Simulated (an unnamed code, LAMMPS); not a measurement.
## Charge trapping in a frame of liquid 68TiO2-32SiO2 (mol %) from 3000 K (93 atoms)

Does an extra electron or hole in a frame of liquid 68TiO2-32SiO2 (mol %) from 3000 K (93 atoms) stay spread out, or do the atoms trap it?

Program: the unnamed code. Level of theory: Kohn-Sham DFT, PBE, PAW (set soft_2), plane waves. Results are calculated unless marked as measured.

**1. The starting structure**

The cell holds 93 atoms: 21 Ti, 10 Si and 62 O. Its edges and angles: a = 11.904 Å, b = 11.904 Å, c = 11.904 Å, α = 90.0°, β = 90.0°, γ = 90.0°. 93 atoms (21 Ti, 10 Si, 62 O) placed at random at 3.07 g/cm³, melted at 4000 K for 10 ps at fixed volume with the Morse and Coulomb pair potential with partial charges (Pedone, Malavasi, Menziani, Cormack and Segre, J. Phys. Chem. B 110, 11780 (2006)). Snapshot at the end of a hold of 10 ps at 3000 K and zero pressure.

What the set-up can't give: The network of bonds at the start is that of the classical potential that made the cell, and needn't be the one that DFT or experiment would give. The Brillouin zone is sampled at Γ only, in a cell whose shortest periodic width is 12 Å. The liquid is relaxed first, so the results are those of a frozen frame at zero temperature.

**2. Single point at the start**

The forces at the start show how far the geometry lies from a minimum of this functional.

Contents of input.yaml:

```yaml
crystal:
  lattice:
    - [11.90411, 0.0, 0.0]
    - [0.0, 11.90411, 0.0]
    - [0.0, 0.0, 11.90411]
  atoms:
    - { symbol: Ti, position: [0.78536, 0.05919, 0.81949] }
    - { symbol: Ti, position: [0.7487, 0.88405, 0.06372] }
    - { symbol: Ti, position: [0.73267, 0.26953, 0.92702] }
    - { symbol: Ti, position: [0.52153, 0.6342, 0.86386] }
    - { symbol: Ti, position: [0.68729, 0.97838, 0.35581] }
    - { symbol: Ti, position: [0.3894, 0.06324, 0.23108] }
    - { symbol: Ti, position: [0.04332, 0.30658, 0.69962] }
    - { symbol: Ti, position: [0.54428, 0.05075, 0.70264] }
    - { symbol: Ti, position: [0.41807, 0.35778, 0.89305] }
    - { symbol: Ti, position: [0.07214, 0.09406, 0.90681] }
    - { symbol: Ti, position: [0.56564, 0.28703, 0.14895] }
    - { symbol: Ti, position: [0.01307, 0.57208, 0.84788] }
    - { symbol: Ti, position: [0.0039, 0.44508, 0.33042] }
    - { symbol: Ti, position: [0.24029, 0.60695, 0.52879] }
    - { symbol: Ti, position: [0.14743, 0.21468, 0.15129] }
    - { symbol: Ti, position: [0.34191, 0.57982, 0.25157] }
    - { symbol: Ti, position: [0.00219, 0.0359, 0.61346] }
    - { symbol: Ti, position: [0.73294, 0.54125, 0.81479] }
    - { symbol: Ti, position: [0.66099, 0.6102, 0.54978] }
    - { symbol: Ti, position: [0.6165, 0.22744, 0.49981] }
    - { symbol: Ti, position: [0.23559, 0.49996, 0.02716] }
    - { symbol: Si, position: [0.84414, 0.39572, 0.52954] }
    - { symbol: Si, position: [0.44294, 0.77774, 0.63352] }
    - { symbol: Si, position: [0.32326, 0.99301, 0.86091] }
    - { symbol: Si, position: [0.61553, 0.54778, 0.27712] }
    - { symbol: Si, position: [0.82476, 0.66637, 0.2133] }
    - { symbol: Si, position: [0.10132, 0.86325, 0.80205] }
    - { symbol: Si, position: [0.31608, 0.3719, 0.63677] }
    - { symbol: Si, position: [0.87715, 0.83907, 0.43432] }
    - { symbol: Si, position: [0.44966, 0.83168, 0.03568] }
    - { symbol: Si, position: [0.97121, 0.62414, 0.53518] }
    - { symbol: O, position: [0.39624, 0.06972, 0.76464] }
    - { symbol: O, position: [0.07336, 0.18205, 0.01793] }
    - { symbol: O, position: [0.39066, 0.91382, 0.95521] }
    - { symbol: O, position: [0.59414, 0.88326, 0.03074] }
    - { symbol: O, position: [0.51771, 0.34452, 0.02674] }
    - { symbol: O, position: [0.25554, 0.53295, 0.15822] }
    - { symbol: O, position: [0.73093, 0.34028, 0.52988] }
    - { symbol: O, position: [0.88844, 0.59978, 0.7828] }
    - { symbol: O, position: [0.44244, 0.71515, 0.75565] }
    - { symbol: O, position: [0.84863, 0.17051, 0.91344] }
    - { symbol: O, position: [0.07058, 0.42407, 0.80068] }
    - { symbol: O, position: [0.01959, 0.17537, 0.58472] }
    - { symbol: O, position: [0.40653, 0.33747, 0.72219] }
    - { symbol: O, position: [0.08448, 0.52898, 0.44578] }
    - { symbol: O, position: [0.91589, 0.58241, 0.27465] }
    - { symbol: O, position: [0.0812, 0.65411, 0.61267] }
    - { symbol: O, position: [0.74526, 0.86844, 0.43931] }
    - { symbol: O, position: [0.63974, 0.02012, 0.80762] }
    - { symbol: O, position: [0.61028, 0.56918, 0.41628] }
    - { symbol: O, position: [0.2377, 0.0899, 0.91546] }
    - { symbol: O, position: [0.70246, 0.54779, 0.67468] }
    - { symbol: O, position: [0.68842, 0.25437, 0.05962] }
    - { symbol: O, position: [0.03201, 0.17138, 0.7887] }
    - { symbol: O, position: [0.3677, 0.86197, 0.14658] }
    - { symbol: O, position: [0.05458, 0.72974, 0.83617] }
    - { symbol: O, position: [0.5583, 0.71606, 0.57871] }
    - { symbol: O, position: [0.20529, 0.3445, 0.07226] }
    - { symbol: O, position: [0.77994, 0.42846, 0.905] }
    - { symbol: O, position: [0.67933, 0.11278, 0.41874] }
    - { symbol: O, position: [0.07416, 0.31925, 0.26133] }
    - { symbol: O, position: [0.32571, 0.47124, 0.9339] }
    - { symbol: O, position: [0.62433, 0.37107, 0.25649] }
    - { symbol: O, position: [0.1044, 0.57618, 0.00024] }
    - { symbol: O, position: [0.45947, 0.16035, 0.15231] }
    - { symbol: O, position: [0.55187, 0.48012, 0.84532] }
    - { symbol: O, position: [0.50192, 0.90422, 0.62331] }
    - { symbol: O, position: [0.49451, 0.27058, 0.43607] }
    - { symbol: O, position: [0.92764, 0.73207, 0.50756] }
    - { symbol: O, position: [0.72827, 0.94122, 0.19787] }
    - { symbol: O, position: [0.85005, 0.02352, 0.68756] }
    - { symbol: O, position: [0.80881, 0.75755, 0.09441] }
    - { symbol: O, position: [0.30996, 0.48295, 0.56751] }
    - { symbol: O, position: [0.93792, 0.35293, 0.6095] }
    - { symbol: O, position: [0.07071, 0.89057, 0.6496] }
    - { symbol: O, position: [0.51876, 0.99252, 0.30568] }
    - { symbol: O, position: [0.48488, 0.54514, 0.2402] }
    - { symbol: O, position: [0.93858, 0.96235, 0.43277] }
    [... 9 atom lines left out ...]
    - { symbol: O, position: [0.58101, 0.16032, 0.6252] }
    - { symbol: O, position: [0.03434, 0.94358, 0.87398] }
    - { symbol: O, position: [0.8604, 0.77628, 0.29617] }
    - { symbol: O, position: [0.46413, 0.70072, 0.99672] }
    - { symbol: O, position: [0.25505, 0.12888, 0.2202] }
    - { symbol: O, position: [0.6597, 0.65331, 0.88316] }
kpoints:
  mp_grid: { grid: [1, 1, 1] }
hamiltonian:
  xc: pbe
scf:
  occupations: { method: fermi_dirac, width: 0.259 }
output:
  forces: true
```

Launch:

```console
$ dft run input.yaml --threads 4 --pin off --max-ram 8192MiB --backend cpu --events-out ev --progress --plain --runs-dir out
```

Numbers of over 12 decimals in the logs are rounded to 6 here.

Log:

```text
band count auto-derived: 455 (N_el = 664.0; filled up to band 332; 425 by the electrons, moments and atoms)
Engine: dft, aarch64-unknown-linux-gnu
Pseudopotentials: kind: paw
Pseudopotential: Ti, paw, valence charge 12, recommended cutoff 420 eV (normal), Ti.paw
Pseudopotential: Si, paw, valence charge 4, recommended cutoff 420 eV (normal), Si.paw
Pseudopotential: O, paw, valence charge 6, recommended cutoff 420 eV (normal), O.paw
[... 5 lines on functional and potentials left out ...]
Crystal: 93 atoms, lattice volume = 1686.906 Å³
Basis set: ecut = 420 eV, 32987 PW (Γ), exchange–correlation on 160×160×160 points (8 copies of the dense FFT grid, shifted against one another)
Bands: 455, of which v1, the nominal top of the filled ones, is band 332 counted from 1 (331 counted from 0)
Symmetry: 1 space group operations
Space group: P1 (ITA 1), of the structure as read, at distance tolerance 1.2e-4 Å
k-points: 1
[... 7 lines on functional and potentials left out ...]
Initial density: superposition of atomic densities (neutral atoms: chi_scale 0, normalization atom), corrected by the library's trained network
Initial wavefunctions: pseudopotential atomic-orbital guess
Functional: x = pbe(κ = 0.804, μ = 0.219515), c = pbe(β = 0.066725)
SCF iter   1: F=—  HF=-94102.396966 eV  |F-HF|=—  |Δ(HF+E_count)|=         —  Δρ=6.86e-3  dr2=1.55e0  ethr=1.77e-3  ⟨swp⟩=5.0  Hψ=1852  notcnv=0
preconditioner: auto → LDOS  [insulator: Δε(μ)=0.869 eV  Ē_g=10.936 eV  σ=0.259 eV  W_gap=0.68  n_scr=364 (ndim 8)  ℏωp=20.1 eV  f_vac=0.295  D(μ)=6.01/eV (n_scr^D=18)  ε∞_Penn≈4.4  β→1.0]
SCF iter   2: F=—  HF=-94102.855696 eV  |F-HF|=—  |Δ(HF+E_count)|=   4.59e-1  Δρ=1.23e-2  dr2=3.85e0  ethr=2.34e-4  ⟨swp⟩=2.0  Hψ=900  notcnv=0  recentre
SCF iter   3: F=—  HF=-94102.287759 eV  |F-HF|=—  |Δ(HF+E_count)|=   5.68e-1  Δρ=4.59e-3  dr2=5.65e-1  ethr=2.34e-4  ⟨swp⟩=2.0  Hψ=854  notcnv=0
SCF iter   4: F=—  HF=-94102.227276 eV  |F-HF|=—  |Δ(HF+E_count)|=   6.05e-2  Δρ=2.00e-3  dr2=9.50e-2  ethr=8.51e-5  ⟨swp⟩=2.0  Hψ=525  notcnv=0
SCF iter   5: F=—  HF=-94102.216933 eV  |F-HF|=—  |Δ(HF+E_count)|=   1.03e-2  Δρ=6.18e-4  dr2=8.29e-3  ethr=1.43e-5  ⟨swp⟩=2.0  Hψ=725  notcnv=0
SCF iter   6: F=—  HF=-94102.217768 eV  |F-HF|=—  |Δ(HF+E_count)|=   8.35e-4  Δρ=4.35e-4  dr2=4.00e-3  ethr=1.25e-6  ⟨swp⟩=2.0  Hψ=794  notcnv=0
SCF iter   7: F=—  HF=-94102.217792 eV  |F-HF|=—  |Δ(HF+E_count)|=   2.43e-5  Δρ=1.71e-4  dr2=4.48e-4  ethr=6.03e-7  ⟨swp⟩=2.0  Hψ=749  notcnv=0
SCF iter   8: F=—  HF=-94102.217904 eV  |F-HF|=—  |Δ(HF+E_count)|=   1.11e-4  Δρ=9.66e-5  dr2=1.42e-4  ethr=6.74e-8  ⟨swp⟩=2.0  Hψ=606  notcnv=0
SCF iter   9: F=—  HF=-94102.217936 eV  |F-HF|=—  |Δ(HF+E_count)|=   3.27e-5  Δρ=4.48e-5  dr2=3.47e-5  ethr=2.14e-8  ⟨swp⟩=2.0  Hψ=607  notcnv=0
SCF iter  10: F=—  HF=-94102.217944 eV  |F-HF|=—  |Δ(HF+E_count)|=   8.14e-6  Δρ=2.14e-5  dr2=7.29e-6  ethr=5.22e-9  ⟨swp⟩=2.0  Hψ=790  notcnv=0
SCF iter  11: F=—  HF=-94102.217946 eV  |F-HF|=—  |Δ(HF+E_count)|=   1.99e-6  Δρ=1.01e-5  dr2=1.56e-6  ethr=1.10e-9  ⟨swp⟩=2.0  Hψ=592  notcnv=0
SCF iter  12: F=—  HF=-94102.217947 eV  |F-HF|=—  |Δ(HF+E_count)|=   5.73e-7  Δρ=4.50e-6  dr2=3.28e-7  ethr=2.34e-10  ⟨swp⟩=2.0  Hψ=661  notcnv=0
SCF iter  13: F=—  HF=-94102.217947 eV  |F-HF|=—  |Δ(HF+E_count)|=   6.65e-8  Δρ=2.45e-6  dr2=1.08e-7  ethr=1.51e-11  ⟨swp⟩=4.0  Hψ=1253  notcnv=0
SCF iter  14: F=-94102.217947 eV  HF=-94102.217947 eV  |F-HF|=1.30e-9  |Δ(HF+E_count)|=   1.79e-8  Δρ=1.01e-6  dr2=1.49e-8  ethr=1.51e-11  ⟨swp⟩=3.0  Hψ=1122  notcnv=0
SCF 1 converged in 14 iterations: F = -94102.217947 eV  dr2 = 1.49e-8
  greatest PAW one-centre occupation: 0.999 electrons in one spin orbital (limit 2), on the Ti atom at site 6 (counted from 0), in its partial waves of l = 0
SCF converged after 14 iterations
Free energy (F): -94102.217947 eV
Harris-Foulkes:  -94102.217947 eV  (|F-HF|=1.30e-9)
Internal energy: -94100.419414 eV  (E = F + TS)
E sigma→0 (E₀):  -94101.318680 eV
Entropy (-TS):   -1.798533 eV (-19.339 meV/atom)
Fermi energy:    2.844818 eV
--- Per-component energies (eV) ---
  E_band       = -8418.265847
  E_kinetic    = 17046.815060
  E_local      = -78661.629083  (includes V_loc(G=0)·N_el)
  E_nonlocal   = 3314.218047
  E_hartree    = 32264.741193
  E_xc         = -7170.012600
  E_vxc        = -8856.450841  (∫ρ·V_xc dr)
  E_paw        = -36908.603291  (= ΣΔE_a)
  E_vpaw       = -5790.854819  (= ΣTr[D̂ρ^β])
  E_aug_tail   = 0.155556  (compensation charges beyond the density's cutoff)
  E_ewald      = -23986.104296
  E_smearing   = -1.798533  (= −TS)
  E_closure    = 0.000000  (closes the sum)
  Σ components = -94102.217947   (vs F -94102.217947, Δ=0.00e0)
--- Forces (eV/Å), atoms counted from 1 ---
  atom   1  Ti     0.80124081     0.69386964     1.21849331
  atom   2  Ti    -3.05776536     3.01386488    -2.67312177
  atom   3  Ti     6.59264842     4.65269585     0.76170082
  atom   4  Ti    -3.88074026    -0.39312614     0.80784347
  atom   5  Ti    -3.17867546     0.85481705    -3.84079780
  atom   6  Ti     3.99386647    -3.44375346    -0.05785950
  atom   7  Ti     2.75586099    -1.13429583     1.18332324
  atom   8  Ti    -4.03338465    -5.07810256     1.83242037
  atom   9  Ti     4.02823297     1.57349651     0.02224873
  atom  10  Ti     1.71817213    -1.57507134    -1.49750147
  atom  11  Ti     2.06214221    -1.96607468     0.35877142
  atom  12  Ti     3.55982500     1.42536059     0.88491943
  atom  13  Ti     1.16356831     0.98207836    -1.11892090
  atom  14  Ti    -3.36734642     1.56535080    -0.71382351
[...]
atom  92  O     -2.06894522     0.27583454     0.22678501
  atom  93  O      2.82426822     2.43256682     0.52062156
  max |Σ_I F_I| component: 2.71e-5 eV/Å
```

Wall time 32 s (4 threads of Arm Neoverse V1, shared host); peak memory 2.4 GiB.

Reading the cycles: dr2 is the Hartree energy of the density residual (eV), the measure of convergence; HF is the Harris–Foulkes estimate of the energy, which meets the free energy F at convergence.

The r.m.s. force at the start is 2.9 eV/Å.

**3. Relaxation**

With the cell held, the atoms are moved downhill towards a nearby minimum.

Contents of input.yaml:

```yaml
crystal:
  lattice:
    - [11.90411, 0.0, 0.0]
    - [0.0, 11.90411, 0.0]
    - [0.0, 0.0, 11.90411]
  atoms:
    [... the 93 atom lines of step 2 ...]
kpoints:
  mp_grid: { grid: [1, 1, 1] }
hamiltonian:
  xc: pbe
scf:
  occupations: { method: fermi_dirac, width: 0.259 }
output:
  forces: true
relax:
  f_tol: 0.06
  max_steps: 150
```

Log:

```text
[...]
Crystal: 93 atoms, lattice volume = 1686.906 Å³
Basis set: ecut = 420 eV, 32987 PW (Γ), exchange–correlation on 160×160×160 points (8 copies of the dense FFT grid, shifted against one another)
Bands: 455, of which v1, the nominal top of the filled ones, is band 332 counted from 1 (331 counted from 0)
Symmetry: 1 space group operations
[...]
k-points: 1
[...]
SCF iter   1: F=—  HF=-94102.396967 eV  |F-HF|=—  |Δ(HF+E_count)|=         —  Δρ=6.86e-3  dr2=1.55e0  ethr=1.77e-3  ⟨swp⟩=5.0  Hψ=1852  notcnv=0
[...]
SCF iter   8: F=—  HF=-94102.217874 eV  |F-HF|=—  |Δ(HF+E_count)|=   1.66e-4  Δρ=9.67e-5  dr2=1.43e-4  ethr=6.78e-8  ⟨swp⟩=2.0  Hψ=606  notcnv=0
SCF iter   9: F=-94102.217921 eV  HF=-94102.217931 eV  |F-HF|=1.01e-5  |Δ(HF+E_count)|=   5.73e-5  Δρ=4.49e-5  dr2=3.49e-5  ethr=1.36e-8  ⟨swp⟩=2.0  Hψ=1390  notcnv=0
SCF 1 converged in 9 iterations: F = -94102.217921 eV  dr2 = 3.49e-5
[...]
relax step   1: F+E_penalty+E_count = -94102.21792119 eV  Δ(F+E_penalty+E_count) = +0.000e0 eV  max|allowed force component| = 1.317e1 eV/Å  Δτ_max = 0.0000 Å  (9 SCF iters, dr2 threshold 9.00e-5 eV, accepted)
[...]
relax step   2: F+E_penalty+E_count = -94120.22608916 eV  Δ(F+E_penalty+E_count) = -1.801e1 eV  max|allowed force component| = 7.886e0 eV/Å  Δτ_max = 0.1994 Å  (9 SCF iters, dr2 threshold 1.00e-4 eV, accepted)
[...]
relax step   3: F+E_penalty+E_count = -94129.55136242 eV  Δ(F+E_penalty+E_count) = -9.325e0 eV  max|allowed force component| = 3.314e0 eV/Å  Δτ_max = 0.1948 Å  (9 SCF iters, dr2 threshold 1.00e-4 eV, accepted)
relax step   4: F+E_penalty+E_count = -94133.04779652 eV  Δ(F+E_penalty+E_count) = -3.496e0 eV  max|allowed force component| = 8.695e-1 eV/Å  Δτ_max = 0.1902 Å  (9 SCF iters, dr2 threshold 1.00e-4 eV, accepted)
relax step   5: F+E_penalty+E_count = -94134.85936596 eV  Δ(F+E_penalty+E_count) = -1.812e0 eV  max|allowed force component| = 5.837e-1 eV/Å  Δτ_max = 0.1951 Å  (9 SCF iters, dr2 threshold 5.21e-5 eV, accepted)
relax step   6: F+E_penalty+E_count = -94135.89638615 eV  Δ(F+E_penalty+E_count) = -1.037e0 eV  max|allowed force component| = 5.245e-1 eV/Å  Δτ_max = 0.1950 Å  (10 SCF iters, dr2 threshold 2.35e-5 eV, accepted)
relax step   7: F+E_penalty+E_count = -94136.60474723 eV  Δ(F+E_penalty+E_count) = -7.084e-1 eV  max|allowed force component| = 5.551e-1 eV/Å  Δτ_max = 0.1949 Å  (8 SCF iters, dr2 threshold 1.00e-4 eV, accepted)
relax step   8: F+E_penalty+E_count = -94137.10755379 eV  Δ(F+E_penalty+E_count) = -5.028e-1 eV  max|allowed force component| = 5.915e-1 eV/Å  Δτ_max = 0.2000 Å  (9 SCF iters, dr2 threshold 1.00e-4 eV, accepted)
relax step   9: F+E_penalty+E_count = -94137.53125479 eV  Δ(F+E_penalty+E_count) = -4.237e-1 eV  max|allowed force component| = 8.836e-1 eV/Å  Δτ_max = 0.1960 Å  (8 SCF iters, dr2 threshold 1.00e-4 eV, accepted)
relax step  10: F+E_penalty+E_count = -94137.92085180 eV  Δ(F+E_penalty+E_count) = -3.896e-1 eV  max|allowed force component| = 1.195e0 eV/Å  Δτ_max = 0.1959 Å  (8 SCF iters, dr2 threshold 1.00e-4 eV, accepted)
relax step  11: F+E_penalty+E_count = -94138.60405386 eV  Δ(F+E_penalty+E_count) = -6.832e-1 eV  max|allowed force component| = 1.677e0 eV/Å  Δτ_max = 0.1953 Å  (8 SCF iters, dr2 threshold 1.00e-4 eV, accepted)
relax step  12: F+E_penalty+E_count = -94139.50807460 eV  Δ(F+E_penalty+E_count) = -9.040e-1 eV  max|allowed force component| = 1.917e0 eV/Å  Δτ_max = 0.1950 Å  (8 SCF iters, dr2 threshold 1.00e-4 eV, accepted)
relax step  13: F+E_penalty+E_count = -94139.31154472 eV  Δ(F+E_penalty+E_count) = +1.965e-1 eV  max|allowed force component| = 6.202e0 eV/Å  Δτ_max = 0.1947 Å  (8 SCF iters, dr2 threshold 1.00e-4 eV, rejected (line search))
relax step  14: F+E_penalty+E_count = -94140.00690827 eV  Δ(F+E_penalty+E_count) = -4.988e-1 eV  max|allowed force component| = 9.875e-1 eV/Å  Δτ_max = 0.0973 Å  (14 SCF iters, accepted)
relax step  15: F+E_penalty+E_count = -94140.24746592 eV  Δ(F+E_penalty+E_count) = -2.406e-1 eV  max|allowed force component| = 4.859e-1 eV/Å  Δτ_max = 0.1000 Å  (7 SCF iters, dr2 threshold 1.00e-4 eV, accepted)
relax step  16: F+E_penalty+E_count = -94140.53356982 eV  Δ(F+E_penalty+E_count) = -2.861e-1 eV  max|allowed force component| = 4.375e-1 eV/Å  Δτ_max = 0.1461 Å  (8 SCF iters, dr2 threshold 5.72e-5 eV, accepted)
relax step  17: F+E_penalty+E_count = -94140.96476385 eV  Δ(F+E_penalty+E_count) = -4.312e-1 eV  max|allowed force component| = 9.280e-1 eV/Å  Δτ_max = 0.2000 Å  (8 SCF iters, dr2 threshold 4.63e-5 eV, accepted)
relax step  18: F+E_penalty+E_count = -94141.39630272 eV  Δ(F+E_penalty+E_count) = -4.315e-1 eV  max|allowed force component| = 5.522e-1 eV/Å  Δτ_max = 0.1943 Å  (8 SCF iters, dr2 threshold 1.00e-4 eV, accepted)
relax step  19: F+E_penalty+E_count = -94141.68246354 eV  Δ(F+E_penalty+E_count) = -2.862e-1 eV  max|allowed force component| = 9.641e-1 eV/Å  Δτ_max = 0.1967 Å  (8 SCF iters, dr2 threshold 1.00e-4 eV, accepted)
relax step  20: F+E_penalty+E_count = -94142.01354676 eV  Δ(F+E_penalty+E_count) = -3.311e-1 eV  max|allowed force component| = 5.744e-1 eV/Å  Δτ_max = 0.1925 Å  (8 SCF iters, dr2 threshold 1.00e-4 eV, accepted)
relax step  21: F+E_penalty+E_count = -94142.29382890 eV  Δ(F+E_penalty+E_count) = -2.803e-1 eV  max|allowed force component| = 4.642e-1 eV/Å  Δτ_max = 0.1951 Å  (7 SCF iters, dr2 threshold 1.00e-4 eV, accepted)
relax step  22: F+E_penalty+E_count = -94142.48384219 eV  Δ(F+E_penalty+E_count) = -1.900e-1 eV  max|allowed force component| = 3.534e-1 eV/Å  Δτ_max = 0.1904 Å  (7 SCF iters, dr2 threshold 7.65e-5 eV, accepted)
relax step  23: F+E_penalty+E_count = -94142.65119798 eV  Δ(F+E_penalty+E_count) = -1.674e-1 eV  max|allowed force component| = 3.068e-1 eV/Å  Δτ_max = 0.2000 Å  (7 SCF iters, dr2 threshold 7.24e-5 eV, accepted)
relax step  24: F+E_penalty+E_count = -94142.79783803 eV  Δ(F+E_penalty+E_count) = -1.466e-1 eV  max|allowed force component| = 4.650e-1 eV/Å  Δτ_max = 0.1982 Å  (7 SCF iters, dr2 threshold 5.46e-5 eV, accepted)
relax step  25: F+E_penalty+E_count = -94142.84394880 eV  Δ(F+E_penalty+E_count) = -4.611e-2 eV  max|allowed force component| = 2.639e-1 eV/Å  Δτ_max = 0.1944 Å  (7 SCF iters, dr2 threshold 1.00e-4 eV, accepted)
relax step  26: F+E_penalty+E_count = -94142.87032234 eV  Δ(F+E_penalty+E_count) = -2.637e-2 eV  max|allowed force component| = 4.135e-1 eV/Å  Δτ_max = 0.2000 Å  (8 SCF iters, dr2 threshold 2.24e-5 eV, accepted)
relax step  27: F+E_penalty+E_count = -94142.88981458 eV  Δ(F+E_penalty+E_count) = -1.949e-2 eV  max|allowed force component| = 3.130e-1 eV/Å  Δτ_max = 0.0955 Å  (7 SCF iters, dr2 threshold 5.51e-5 eV, accepted)
relax step  28: F+E_penalty+E_count = -94142.90460659 eV  Δ(F+E_penalty+E_count) = -1.479e-2 eV  max|allowed force component| = 2.536e-1 eV/Å  Δτ_max = 0.0933 Å  (6 SCF iters, dr2 threshold 5.61e-5 eV, accepted)
relax step  29: F+E_penalty+E_count = -94142.84968370 eV  Δ(F+E_penalty+E_count) = +5.492e-2 eV  max|allowed force component| = 4.647e-1 eV/Å  Δτ_max = 0.1324 Å  (7 SCF iters, dr2 threshold 3.68e-5 eV, rejected (line search))
[...]
relax step  30: F+E_penalty+E_count = -94142.91427952 eV  Δ(F+E_penalty+E_count) = -9.673e-3 eV  max|allowed force component| = 4.830e-2 eV/Å  Δτ_max = 0.0203 Å  (11 SCF iters, accepted)
SCF converged after 11 iterations
Free energy (F): -94142.914280 eV
[...]
Internal energy: -94142.735216 eV  (E = F + TS)
E sigma→0 (E₀):  -94142.824748 eV
Entropy (-TS):   -0.179063 eV (-1.925 meV/atom)
Fermi energy:    2.836139 eV
[...]
Σ components = -94142.914280   (vs F -94142.914280, Δ=0.00e0)
--- Forces (eV/Å), atoms counted from 1 ---
  atom   1  Ti    -0.01043576     0.01175661     0.01389989
  atom   2  Ti     0.00890685     0.00676533     0.00207293
  atom   3  Ti    -0.01131397    -0.02338846    -0.01077921
  atom   4  Ti    -0.01450905    -0.00160470     0.00117076
[...]
atom  93  O     -0.00048724    -0.00077931    -0.00701550
  max |Σ_I F_I| component: 9.95e-5 eV/Å
--- Relaxed structure (30 steps of the walk, 28 accepted, 0 SCFs on fresh bases) ---
  F+E_penalty+E_count = -94142.91427952 eV   max|allowed force component| = 4.830e-2 eV/Å
  atoms:
    - { symbol: Ti, position: [0.785315, 0.039256, 0.830308] }
    - { symbol: Ti, position: [0.720464, 0.902135, 0.093434] }
    - { symbol: Ti, position: [0.786880, 0.261940, 0.919941] }
    - { symbol: Ti, position: [0.546193, 0.674152, 0.873037] }
[...]
- { symbol: O, position: [0.696517, 0.650455, 0.893425] }
```

Wall time 10 min (4 threads); peak memory 2.3 GiB.

The relaxation converged after 30 steps, 40.7 eV below its start, with a largest force component of 0.048 eV/Å.

(Part 1 of 4 ends here.)

[Logs are printed without paths, hosts, clocks, repeated set-up lines and the standing remarks that a program may print on its own settings, such as how far it seeks lower states.]

[Hosts, paths, dates, database ids (printed as entryN), source tags and the programs' standing remarks are cut or masked in the printed files.]
